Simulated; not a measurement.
# Formation energy and levels of the vacancy V_Al in AlH3 (R-3c), part 2 of 2

Aim: at which Fermi levels does V_Al in AlH3 (R-3c) change its charge? The model is a cell of 64 host atoms with 1 Al taken out.

Place-levels on PBEsol runs: charge-transition levels and formation energies with image-charge correction and potential alignment at the atomic sites.

So far: Set-up; The runs of each charge state; place-levels, PBEsol.

**3. place-levels, PBEsol (continued)**

Levels between the charges placed, in eV above the valence top:

|  | gap (eV) | (+1/0) | (0/−1) | (−1/−2) | (−2/−3) |
| --- | --- | --- | --- | --- | --- |
| PBEsol | 2.33 | 2.43 | 2.16 | 2.33 | 3.88 |

Corrections by state:

```
charge  moment (μB)  image terms and alignment (eV)  band filling (eV)                                  ε used  over the lowest of its charge, as the program ranks them, band filling apart (eV)
    +1          0.0                          -0.153                  -  principal values (11.61, 11.61, 14.44)                                                                              0.000
     0          1.0                           0.000             -0.589                                       -                                                                              0.000
    −1          0.0                           0.585                  -  principal values (11.61, 11.61, 14.44)                                                                              0.000
    −2          1.0                           1.228             -1.123  principal values (11.61, 11.61, 14.44)                                                                              0.000
    −3          0.0                           3.062                  -  principal values (11.61, 11.61, 14.44)                                                                              0.000
    +1          2.0                           0.052                  -  principal values (11.61, 11.61, 14.44)                                                                              2.278
     0          3.0                           0.000                  -                                       -                                                                              2.098
    −1          2.0                           0.381                  -  principal values (11.61, 11.61, 14.44)                                                                              1.760
```

From the program's caveats on the states, each cut to its opening words:

- charge +1, −1, −2 (1 μB), −3, +1 (2 μB), −1 (2 μB): how wide its charge is, is not read beside other atoms or cores, and a band state would take no correction
- charge +1, −2 (1 μB), −3: its alignment with the host at atomic sites is doubtful: the bonds of the host's hydrogens, which are not read, differ in the charged cell from the host's by [...]
- charge +1: the host's ions (past the first shell or, of a walk that freed a part, those that it held) aren't shown at rest: they stand up to 0.349 Å off their sites, 1.65 [...]
- charge +1: its sublattices stand up to 0.0746 Å off the host's, which by the two runs' forces adds about +0.01 eV to its energy against the host's, and moves the band [...]
- charge +1: its displacements don't fall off away from the defect: farther atoms stand 0.077 Å off the host's places
- charge 0 (1 μB): a band-filling correction moves a carrier to the host's band edge, which changes its energy by -0.589 eV
- charge 0 (1 μB): its alignment with the host at atomic sites is doubtful: the mean over the far sites moves by +0.0630 eV from their farther parts to their nearer, more than [...]
- charge 0 (1 μB): its sublattices stand up to 0.0431 Å off the host's, which by the two runs' forces adds about -0.02 eV to its energy against the host's, and moves the band [...]
- charge 0 (1 μB), −2 (1 μB): its displacements don't fall off away from the defect: farther atoms stand 0.078 Å off the host's places
- charge 0 (1 μB): its moments are held at its close (magnetization.spin_locking), by a field of 0.083 eV a Bohr magneton, and its energy and levels are of the state that this [...]
- charge −1: the host's ions (past the first shell or, of a walk that freed a part, those that it held) aren't shown at rest: they stand up to 0.304 Å off their sites, 0.54 [...]
- charge −1: its sublattices stand up to 0.0422 Å off the host's, which by the two runs' forces adds about -0.02 eV to its energy against the host's, and moves the band [...]
- charge −1: its displacements don't fall off away from the defect: farther atoms stand 0.063 Å off the host's places
- charge −2 (1 μB): a band-filling correction moves a carrier to the host's band edge, which changes its energy by -1.123 eV

Chemical potentials of the elements' reference phases, run alike. Formation energy by charge state (elemental references; gap 2.33 eV):

```
charge  at valence top (eV)  at conduction bottom (eV)  correction included (eV)
    +1                 0.64                       2.97                     -0.15
     0                 3.07                       3.07                     -0.59
    −1                 5.23                       2.90                      0.59
    −2                 7.56                       2.91                      0.11
    −3                11.44                       4.46                      3.06
```

Fermi level (eV), lowest formation energy (eV) and a bar from the least value:
```
     0.00       0.64 
     0.21       0.85 ###
     0.42       1.06 ######
     0.63       1.27 ########
     0.85       1.49 ###########
     1.06       1.70 ##############
     1.27       1.91 #################
     1.48       2.12 ####################
     1.69       2.33 ######################
     1.90       2.55 #########################
     2.12       2.76 ############################
     2.33       2.90 ##############################
```

The lowest state changes at 2.29 eV (+1/−1) above the valence top.

**4. Another choice**

The levels are placed again with one choice changed, to see how much they rest on it.

levels.try1.yaml is levels.point.yaml with these lines changed:

```diff
+epsilon: 500.0
+static_epsilon: 500.0
```

Launch:

```console
$ dft place-levels levels.try1.yaml -- --threads 2 --pin off --max-ram 3768MiB
```

What it wrote:

```text
[...]
formation energy of charge +1: +0.498 eV with the Fermi level at the valence edge
formation energy of charge 0: +2.926 eV with the Fermi level at the valence edge
formation energy of charge -1: +5.087 eV with the Fermi level at the valence edge
formation energy of charge -2: +7.422 eV with the Fermi level at the valence edge
formation energy of charge -3: +10.159 eV with the Fermi level at the valence edge
  edges by pbesol, gap 2.327 eV; the host is sampled to repeats of 17.38 Å
[... the lines on each state left out ...]
```

The change: a very large dielectric constant, which removes the point-charge term and changes the alignment.

Levels in eV above the valence top; the changed ones are not the defect's:

```csv
,gap (eV),(+1/0),(0/−1),(−1/−2),(−2/−3)
changed,2.33,2.43,2.16,2.33,2.74
as set up,2.33,2.43,2.16,2.33,3.88
```

The largest shift is 1.14 eV, band-filling terms included.

**5. Results**

| Quantity | Value |
| --- | --- |
| gap of the host | 2.33 eV (PBEsol) |
| level (plus 1/0) | 2.43 eV above the valence top, past the conduction bottom, not a change between lowest states (3.02 eV above the valence top without the band-filling term) |
| level (0/minus 1) | 2.16 eV above the valence top, not a change between lowest states (1.57 eV above the valence top without the band-filling term) |
| level (minus 1/minus 2) | 2.33 eV above the valence top, past the conduction bottom (3.46 eV above the valence top without the band-filling term) |
| level (minus 2/minus 3) | 3.88 eV above the valence top, past the conduction bottom (2.76 eV above the valence top without the band-filling term) |
| level (plus 1/minus 1) | 2.29 eV above the valence top |
| lowest of the charges placed, just above the valence top (0.02 eV) | +1 |
| lowest of the charges placed, just below the conduction bottom (0.02 eV) | −1 |
| lowest formation energy at mid-gap of the charges run, elemental references | 1.80 eV |

In words: Of the charges placed (−3, −2, −1, 0 and +1), the lowest changes at 2.29 eV (+1/−1) above the valence top, in a gap of 2.33 eV. (+1/−1) lies nearer to a band edge than the share of the finite-size correction in it (0.37 eV), and that correction holds for a localised charge alone. (+1/−1) passes over charge 0, which lies 0.13 eV above the two there; a lower structure or spin state of it, if missed, would change that. Charges above +1 were not placed, so these runs say nothing of levels that involve them. States placed: +1 at 0 μB and 2 μB; 0 at 1 μB and 3 μB; −1 at 0 μB and 2 μB; −2 at 1 μB; −3 at 0 μB. Other spin states or structures, where not listed, weren't placed. The program finds carriers beyond a band edge of the host and adds a band-filling term at charge −2 (-1.12 eV) and 0 (-0.59 eV); steps to such a charge show no bound level, and a defect level inside a band would be read the same way. Corrections reach 3.1 eV, so the cell is small for these charges and their levels are rough. The program doubts the alignment of potentials for at least one state, a sign that the cell is small. What this leaves open: the images are only 8.7 Å apart; PBEsol makes the gap too small and tends to spread out bound carriers; force components of up to 0.31 eV/Å remain in a run at the final settings.

Measured cost of this study's runs, whether or not they are used above, all on 2 threads of Arm Neoverse V1, shared host:

| run | level | formula | atoms | charge | k-mesh | cutoff | runs | wall time |
| --- | --- | --- | --- | --- | --- | --- | --- | --- |
| cell relaxation | PBEsol | AlH3 | 8 | 0 | 8×8×8 | 420 eV | 1 | 7 s |
| DFPT phonons | PBEsol | AlH3 | 8 | 0 | 7×7×7 | 420 eV | 1 | 45 s |
| relaxation of atoms | PBEsol | Al5H16 | 63 | -3 to +1 | 1×1×1 | 420 eV | 3 | 14 to 60 s each |
| relaxation of atoms | PBEsol, spin-polarised | Al5H16 | 63 | -2 to +1 | 1×1×1 | 420 eV | 5 | 2.6 to 4.3 min each |
| relaxation of atoms and bands | PBEsol | AlH3 | 8 | 0 | 2×2×2 | 420 eV | 1 | 2.9 s |
| SCF, from a saved state | PBEsol | Al5H16 | 63 | -3 to +1 | 2×2×2 | 420 eV | 3 | 24 to 26 s each |
| SCF and fields at the nuclei, from a saved state | PBEsol, spin-polarised | Al5H16 | 63 | -2 to +1 | 2×2×2 | 420 eV | 5 | 62 to 69 s each |
| SCF and bands | PBEsol | AlH3 | 8 | 0 | 4×4×4 | 420 eV | 1 | 2.5 s |
| place-levels (post-processing) | PBEsol | Al5H16 | 63 | 0 | – | – | 1 | 0.44 s |
| place-levels (post-processing) (altered settings) | PBEsol | Al5H16 | 63 | 0 | – | – | 1 | 0.42 s |

Each time is that of one step. Some steps read the files of earlier runs, which need not all be listed here.

[Logs are printed without paths, hosts, clocks, repeated set-up lines and the standing remarks that a program may print on its own settings, such as how far it seeks lower states.]

[Hosts, paths, dates, database ids (printed as entryN), source tags and the programs' standing remarks are cut or masked in the printed files.]

[Where a table of states has a column of steps, it counts the stored structures, which are thinned; the runs took as many ionic steps or more.]

[A defect's name tells the site on which it was built; relaxed atoms can leave that site.]

[For some hosts the program warned that the k-mesh of the response run may be too coarse for force constants and the static dielectric constant; such warnings are not shown here.]
